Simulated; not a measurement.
# Mg_Zn in ZnO (P6_3mc), charge −1, part 2 of 2

How does the lattice of ZnO (P6_3mc) respond to Mg_Zn at charge −1, and which states lie at the filling edge? The model is a cell of 72 host atoms with 1 Zn taken out and 1 Mg put in.

Plane-wave PAW DFT, r2SCAN; relaxation and single points of a defect supercell at fixed charge in a uniform background.

So far: Set-up; Relaxing the atoms, r2SCAN.

## Step 3: Levels and charges at this geometry

Level of this step: plane-wave PAW DFT, r2SCAN; single point of a charged defect supercell on the structure relaxed with r2SCAN; PAW set soft_1.

The relaxed structure is kept and the sampling changed to a 2×2×2 shifted mesh. This run also reports how far each state near the gap is spread, and the spin density at the nuclei.

The sampling is now a 2×2×2 shifted mesh.

The input, qm1_M1.point/input.yaml:

```yaml
crystal:
  checkpoint: "../qm1_M1.relax.run"
  host: checkpoint
total_charge: -1
basis:
  ecutwfc: 500
  xc_grid: 2
hamiltonian:
  xc: r2scan
  pseudopotentials: { kind: paw, paw: { folder: soft_1 } }
kpoints:
  mp_grid: { grid: [2, 2, 2], shift: [0.5, 0.5, 0.5] }
magnetization:
  spin_polarized: true
  initial_magnetization: 1
  spin_locking: { lock_magnetization: hard }
scf:
  occupations: { method: fermi_dirac, width: 0.01 }
  max_iter: 80
output:
  forces: true
  eigenvalues: true
  charged_corrections:
    epsilon: [5.3, 5.3, 5.34]
    static_epsilon: [10.07, 10.07, 10.93]
    defect_position: [0.444444, 0.555556, 0.500209]
  eigenstates: { localisation: true }
  populations: true
  efg: {}
  band_densities: [{ bands: [v1, v1] }, { bands: [c1, c1] }]
  write_density: true
  write_potential: true
  volumetric_format: npy
checkpoint:
  read: "../qm1_M1.relax.run"
  write: "../qm1_M1.point.run"
  compress: false
  write_wavefunctions: false
  write_every: 100000
```

Launch:

```sh
$ dft run input.yaml --threads 4 --pin off --max-ram 15073MiB --backend cpu --events-out ev --progress --plain --runs-dir out
```

Numbers of over 12 decimals in the logs are rounded to 6 here.

The program printed:

```text
[...]
crystal.checkpoint: the structure is that of <dir>, a `relax` run, at its step 5: its result, under r2scan at a charge of -1 e; 72 atoms read, 0 with a starting moment; crystal.structure_sha256 for this input is
[...]
Crystal: 72 atoms, lattice volume = 850.248 Å³
Basis set: ecut = 500 eV, 21561 PW (Γ), exchange–correlation on 144×144×160 points (8 copies of the dense FFT grid, shifted against one another)
Bands: 396, of which v1, the nominal top of the filled ones, is band 324 counted from 1 (323 counted from 0)
Symmetry: 1 space group operations
[...]
k-points: 4 of 8 (time reversal used)
[...]
Stability of the state it starts from, as read at its close in the collinear treatment: not read, because the mixer in use, unlike msr1, does not test its closes by its own steps (another_mixer); its run was given moments
Starting moments: Σ|m| = 1 μB on 72 of 72 sites; this step starts from the density that it was given
[...]
SCF iter   8: F=-138811.570581 eV  HF=-138811.570580 eV  |F-HF|=1.36e-8  |Δ(HF+E_count)|=   2.06e-7  Δρ=1.91e-6 (↑1.91e-6 ↓1.85e-6)  dr2=7.04e-8  dr2_τ=8.30e-10  dr2_m=6.27e-10  M=1.000 μB ∫|m|=1.027 μB  ethr=1.55e-11  ⟨swp⟩=5.8  Hψ=19203  notcnv=0
SCF 1 converged in 8 iterations: F = -138811.570581 eV  dr2 = 7.04e-8
[...]
this state was not tested for a lower state beside it, because the mixer in use, unlike msr1, does not test its closes by its own steps (another_mixer; see scf.mixing.algorithm and scf.lower_state_search)
SCF converged after 8 iterations
Magnetization: 1.0000 μB (324.0000 up, 323.0000 down)
Absolute magnetization: 1.0392 μB (∫|ρ↑−ρ↓|, with the PAW one-centre terms)
[...]
Per-site moments (μB) at R_I (Å): [(0.00209892, 0.812384), (0.00207023, 0.812403), (0.010032, 0.812918), [... 69 left out ...]
Free energy (F): -138811.570581 eV
[...]
Internal energy: -138811.570581 eV  (E = F + TS)
E sigma→0 (E₀):  -138811.570581 eV
Fermi energy:    9.200288 (↑ 9.858783, ↓ 7.857226) eV
[...]
--- Forces (eV/Å), atoms counted from 1 ---
  atom   1  Zn    -0.00709874     0.00639535     0.00327858
  atom   2  Zn     0.01054487    -0.00297748     0.00562157
  [... 6 atoms left out ...]
  atom   9  Zn    -0.00730142     0.00826477     0.00087428
  [... 1 atom left out ...]
  atom  11  O      0.00078139    -0.00487340     0.00473309
  [... 1 atom left out ...]
  atom  13  Zn    -0.00666333     0.00778161     0.00822769
  [... 21 atoms left out ...]
  atom  35  O     -0.00684502     0.00356223    -0.00538934
  [... 1 atom left out ...]
  atom  37  Zn    -0.01078277     0.00391872     0.00881829
  atom  38  Mg    -0.00190804     0.00467896    -0.00238323
  [... 1 atom left out ...]
  atom  40  O      0.00418149    -0.00768363    -0.01181462
  atom  41  Zn    -0.00882152     0.00412860     0.00226754
  [... 1 atom left out ...]
  atom  43  O      0.00471568     0.00246247     0.00141780
  [... 1 atom left out ...]
  atom  45  Zn    -0.01071571     0.00320312     0.00804641
  [... 27 atoms left out ...]
  max |Σ_I F_I| component: 2.21e-2 eV/Å
--- PAW observables at the nuclei: V_zz in 10²¹ V/m², potentials from the cell's mean, atoms counted from 1 ---
  [... 16 lines on atoms farther from the defect left out ...]
  atom   9  Zn V_zz =    +0.478537   η = 0.3979   by run symmetry: allowed
            electrostatic potential = -3945.697481 V   contact ρ = 169866.321486 e/Å³   contact ρ_s (e/Å³): all electrons +0.695890, valence +0.697325
  [... 2 lines on atoms farther from the defect left out ...]
  atom  11  O  V_zz =    -3.356121   η = 0.0928   by run symmetry: allowed
[...]
atom  13  Zn V_zz =    +0.345275   η = 0.8777   by run symmetry: allowed
[...]
atom  35  O  V_zz =    -3.298304   η = 0.0687   by run symmetry: allowed
[...]
atom  37  Zn V_zz =    +0.338594   η = 0.3481   by run symmetry: allowed
[...]
atom  38  Mg V_zz =    +0.254207   η = 0.0189   by run symmetry: allowed
[...]
atom  40  O  V_zz =    -3.347341   η = 0.0339   by run symmetry: allowed
[...]
atom  41  Zn V_zz =    +0.477705   η = 0.3602   by run symmetry: allowed
[...]
atom  43  O  V_zz =    -3.355479   η = 0.0930   by run symmetry: allowed
[...]
atom  45  Zn V_zz =    +0.350604   η = 0.8701   by run symmetry: allowed
[...]
F Makov-Payne    = n/a  (the rows are of the electrons' constant alone; dft place-levels tells what screens the charge)
[...]
--- Band table (eV; the first three rows and the last of 8) ---
[...]
[... further k-points left out ...]
--- Löwdin populations: 72 sites ---
  site symbol       q [e]    m [muB]
     0     Zn     10.5374     0.0172
     1     Zn     10.5374     0.0173
  [... 6 atoms left out ...]
     8     Zn     10.5373     0.0154
  [... 1 atom left out ...]
    10      O      7.3529     0.0101
  [... 1 atom left out ...]
    12     Zn     10.5371     0.0154
  [... 21 atoms left out ...]
    34      O      7.3531     0.0102
  [... 1 atom left out ...]
    36     Zn     10.5369     0.0152
    37     Mg      8.4350     0.0138
  [... 1 atom left out ...]
    39      O      7.3519     0.0107
    40     Zn     10.5373     0.0154
  [... 1 atom left out ...]
    42      O      7.3528     0.0101
  [... 1 atom left out ...]
    44     Zn     10.5371     0.0154
  [... 27 atoms left out ...]
  spilling = 0.009252 (of n_electrons = 647.000000)
--- Band densities, each state counted as filled ---
  window                                       electrons  max residual (eV)  cut levels
  bands: [v1, v1]                    1.000000 + 1.000000             2.2e-5           0
  bands: [c1, c1]                    1.000000 + 1.000000             2.1e-5           0
```

Elapsed: 5.6 min, on 4 threads of Arm Neoverse V2, shared host; peak memory 8.2 GiB; 22 min of CPU time.

Under r2SCAN at a 2×2×2 shifted mesh the largest force component on this structure is 0.01 eV/Å.

States next to the filling edge at the first k-point, on the run's own zero (eigenstates.tsv). The participation number counts the atoms that a state is spread over, of 72; bands count from 0.

| spin | band | energy (eV) | occupation | participation | largest share on | share |
| --- | --- | --- | --- | --- | --- | --- |
| down | 317 | 6.408 | 1.00 | 57.7 | O4 | 0.04 |
| down | 318 | 6.437 | 1.00 | 47.7 | O31 | 0.04 |
| down | 319 | 6.456 | 1.00 | 60.4 | O60 | 0.03 |
| down | 320 | 6.468 | 1.00 | 53.9 | O39 | 0.04 |
| down | 321 | 6.597 | 1.00 | 61.1 | O51 | 0.02 |
| down | 322 | 6.669 | 1.00 | 61.7 | O71 | 0.02 |
| down | 323 | 9.519 | 0.00 | 71.0 | O55 | 0.02 |
| down | 324 | 10.382 | 0.00 | 59.4 | O27 | 0.02 |
| down | 325 | 10.425 | 0.00 | 59.2 | Zn34 | 0.03 |
| down | 326 | 10.688 | 0.00 | 69.9 | O4 | 0.02 |
| down | 327 | 11.303 | 0.00 | 57.0 | O27 | 0.03 |
| up | 318 | 6.420 | 1.00 | 47.9 | O31 | 0.04 |
| up | 319 | 6.438 | 1.00 | 60.5 | O60 | 0.03 |
| up | 320 | 6.450 | 1.00 | 53.8 | O39 | 0.04 |
| up | 321 | 6.580 | 1.00 | 61.2 | O51 | 0.02 |
| up | 322 | 6.652 | 1.00 | 61.8 | O71 | 0.02 |
| up | 323 | 9.477 | 1.00 | 71.0 | O55 | 0.02 |
| up | 324 | 10.341 | 0.00 | 59.5 | O27 | 0.02 |
| up | 325 | 10.384 | 0.00 | 59.2 | Zn34 | 0.03 |
| up | 326 | 10.648 | 0.00 | 69.9 | O4 | 0.02 |
| up | 327 | 11.262 | 0.00 | 57.0 | O27 | 0.03 |
| up | 328 | 11.308 | 0.00 | 57.6 | O8 | 0.03 |

Löwdin populations of the atoms near the centre, and their excess over far atoms of the same element, which can also hold differences between inequivalent host sites (the log counts sites from 0):

| atom | distance from the centre (Å) | electrons | excess |
| --- | --- | --- | --- |
| Mg38 | 0.01 | 8.435 | - |
| O43 | 1.95 | 7.353 | 0.029 |
| O40 | 1.96 | 7.352 | 0.028 |
| O11 | 1.96 | 7.353 | 0.029 |
| O35 | 1.97 | 7.353 | 0.029 |
| Zn45 | 3.20 | 10.537 | 0.000 |
| Zn13 | 3.20 | 10.537 | 0.000 |
| Zn41 | 3.21 | 10.537 | 0.000 |

The atoms' spheres hold 0.43 of the 1 μB, none over 0.02 μB.

Isotropic hyperfine couplings from the contact spin densities (Fermi contact term with core polarisation, no dipolar part), the largest:

| atom | isotope | distance from the centre (Å) | contact spin density (e/Å³) | A (MHz) |
| --- | --- | --- | --- | --- |
| O55 | 17O | 6.73 | 0.472 | -42.4 |
| O20 | 17O | 6.47 | 0.468 | -42.0 |
| O52 | 17O | 6.47 | 0.467 | -42.0 |
| O71 | 17O | 5.91 | 0.466 | -41.9 |
| O7 | 17O | 5.91 | 0.466 | -41.9 |
| O31 | 17O | 6.73 | 0.464 | -41.7 |
| O63 | 17O | 6.74 | 0.464 | -41.7 |
| O24 | 17O | 5.93 | 0.463 | -41.6 |
| O56 | 17O | 5.93 | 0.462 | -41.5 |
| O4 | 17O | 4.58 | 0.461 | -41.4 |

Spin density in the ac plane at fractional y = 0.556, through the centre, with atoms of Zn and O and Mg within 0.45 Å of it.

Ten even steps from '0' (-0.14 × 1e-2 e/Å³) to '9' (2.01 × 1e-2 e/Å³), each cell a mean:
```
000001000000001000000001000
011111000011111000011111000
011111000011111000011111000
111111111111111111111111111
110001111100001111110001111
101100111001100111101100111
015730011016830011014730011
016940011015730011016940011
002210011001110011001210011
100001111000000111100001111
110011111000000111110011111
110001100000000000100001100
000000000000000000000001000
011110000000000000011110000
011110000000110000011111000
111111111110011111111111111
110001111100001111100001111
100100111101100111100100111
014620011014630011014630011
017940011017940011016940011
002210011002210011001210011
100001111100001111100001111
110011111110011111110011111
110001100110001100110001100
```
Columns run along a (9.7 Å), rows up along c (10.4 Å). Atoms in or near the plane, at fractional coordinates: Zn at (0.11, 0.00), O at (0.11, 0.19), Zn at (0.11, 0.50), O at (0.11, 0.69), Zn at (0.44, 0.00), O at (0.44, 0.19), Mg at (0.44, 0.50), O at (0.44, 0.69), Zn at (0.78, 0.00), O at (0.78, 0.19), Zn at (0.78, 0.50), O at (0.78, 0.69).

Electrostatic potential energy in the ac plane at fractional y = 0.556, through the centre, with atoms of Zn and O and Mg within 0.45 Å of it. With pseudopotentials it is smooth inside the atoms' cores, unlike the true potential.

Values in eV, 13 rows by 16 columns, each cell a mean:
```
  1 -31 -29   3  10   7 -21 -33  -6  10   9 -10 -36 -18   8  10
 10   9   9  11  11  11   9   8  10  11  11  10   8   9  11  11
  9  11  11   9   5   8  11  11  10   6   7  10  10  10   7   5
  6 -21 -18   7   3   7 -10 -23   2   4   5  -1 -25  -7   6   4
  9 -14 -12  10  10  10  -6 -18   5  10  10   3 -18  -2  10  10
  4 -17 -15   6  10   8  -7 -16   2  10  10  -2 -21  -8   9  11
 -6 -47 -44  -2  10   5 -34 -50 -12   9   9 -22 -50 -33   6  10
  8  -6  -4   8  11   9   1  -5   6  10  11   4  -8   1  10  11
 10  11  11  10   9  10  10  10  10   9  10  11  11  11  10   9
  8   0   1   8   2   7   3  -3   7   3   4   7  -3   5   6   2
  6 -29 -25   7   8   9 -17 -32  -1   8   9  -4 -33 -13   9   8
 10  -1   0  10  11  10   3  -3   8  11  11   7  -4   5  11  11
 -4 -41 -39   0  10   5 -32 -45 -13   9   9 -18 -45 -27   7  10
```
Columns run along a (9.7 Å; values clipped at the 3rd and 97th percentile), rows up along c (10.4 Å). Atoms in or near the plane, at fractional coordinates: Zn at (0.11, 0.00), O at (0.11, 0.19), Zn at (0.11, 0.50), O at (0.11, 0.69), Zn at (0.44, 0.00), O at (0.44, 0.19), Mg at (0.44, 0.50), O at (0.44, 0.69), Zn at (0.78, 0.00), O at (0.78, 0.19), Zn at (0.78, 0.50), O at (0.78, 0.69).

Valence density in the ac plane at fractional y = 0.556, through the centre, with atoms of Zn and O and Mg within 0.45 Å of it. It is the smooth field of the valence electrons, not physical close to the nuclei.

Ten steps, logarithmic in the rise over the least value, from '0' (0 e/Å³) to '9' (29 e/Å³), each cell a mean:
```
137852111137852111137852111
112321111112321111112321111
000000000000000000000000000
000000000000000000000000000
000000000000000000000000000
112321111112321111112321111
135642111135642111135642111
146652100136652100146652100
024431000124531000124431000
012210000011210000012210000
024531000014530000024531000
148962100038961000148962100
137852111127851111137852111
112321111102210111112321111
000000010000000010000000000
000000000000000000000000000
000000000000000000000000000
112321111113321111112321111
135642111135652111135642111
146652100136652100146652100
024431000024431000024431000
012210000012210000012210000
024531000025531000024531000
148972100148972100148962100
```
Columns run along a (9.7 Å), rows up along c (10.4 Å). Atoms in or near the plane, at fractional coordinates: Zn at (0.11, 0.00), O at (0.11, 0.19), Zn at (0.11, 0.50), O at (0.11, 0.69), Zn at (0.44, 0.00), O at (0.44, 0.19), Mg at (0.44, 0.50), O at (0.44, 0.69), Zn at (0.78, 0.00), O at (0.78, 0.19), Zn at (0.78, 0.50), O at (0.78, 0.69).

From the caveats of place-levels on the r2SCAN run of this state at a 2×2×2 shifted mesh, each cut to its opening words:

- charge −1 (1 μB): it parts from the run at its places by a charge that spreads by about 3.6 Å along one vector (1.5 Å or more is wide), by its potential at epsilon [5.3, 5.3, [...]
- charge −1 (1 μB): a band-filling correction moves a carrier to the host's band edge, which changes its energy by -1.188 eV
- charge −1 (1 μB): its moments are held at its close (magnetization.spin_locking), by a field of 0.277 eV a Bohr magneton, and its energy and levels are of the state that this [...]
- charge −1 (1 μB): flagged: stability check not made

## Step 4: Results

```
charge                                                                 : −1
total moment                                                           : 1.00 μB, locked in the input
energy gained in the first finished relaxation of this state as set up : 1.12 eV, from the randomly displaced start
largest displacement from the ideal sites                              : 0.02 Å
neighbours of Mg38                                                     : O 1.96, O 1.96, O 1.96, O 1.97, Zn 3.20, Zn 3.20, Zn 3.20, O 3.21, Zn 3.21, Zn 3.21, Zn 3.21, Zn 3.24, Zn 3.24, Zn 3.24 Å
move of Mg38 off its site                                              : 0.01 Å
states at the filling edge                                             : highest filled above lowest empty
```

What this shows: At charge −1 the cell relaxes by 1.12 eV from its start (a figure that depends in part on that start) in its first finished relaxation; after the last one (r2SCAN) atoms stand up to 0.02 Å from the ideal sites. place-levels (r2SCAN) holds charge −1 at 1 μB, and puts (0/−1) at 1.26 eV (with band filling) above the valence top, with a gap of 1.23 eV. The energy fell by 1.120 eV from the randomly displaced start; against the sites as typed, O36 ends farthest off, by 0.02 Å, once the mean shift is taken out. Against a neutral run at the same places, place-levels reads the difference in charge as wide (3.56 Å where it is widest against the cell, wide from 1.46 Å); the carrier so read can be that of either run. Under r2SCAN at a 2×2×2 shifted mesh, the highest filled level lies above the lowest empty one, over k-points or spin channels, under a smearing of 0.01 eV. Under r2SCAN at a 2×2×2 shifted mesh, the place-levels run that reads this state adds a band-filling term of -1.19 eV, which it does where it finds carriers beyond a band edge of the host. Under r2SCAN the spin or a carrier reads as spread out; as far as it is, those hyperfine couplings shrink as the cell grows and aren't those of a centre alone. Keep in mind: r2SCAN makes the gap too small and tends to spread out bound carriers.

[Logs are printed without paths, hosts, clocks, repeated set-up lines and the standing remarks that a program may print on its own settings, such as how far it seeks lower states.]

[Hosts, paths, dates, database ids (printed as entryN), source tags and the programs' standing remarks are cut or masked in the printed files.]

[A defect's name tells the site on which it was built; relaxed atoms can leave that site.]

[For some hosts the program warned that the k-mesh of the response run may be too coarse for force constants and the static dielectric constant; such warnings are not shown here.]
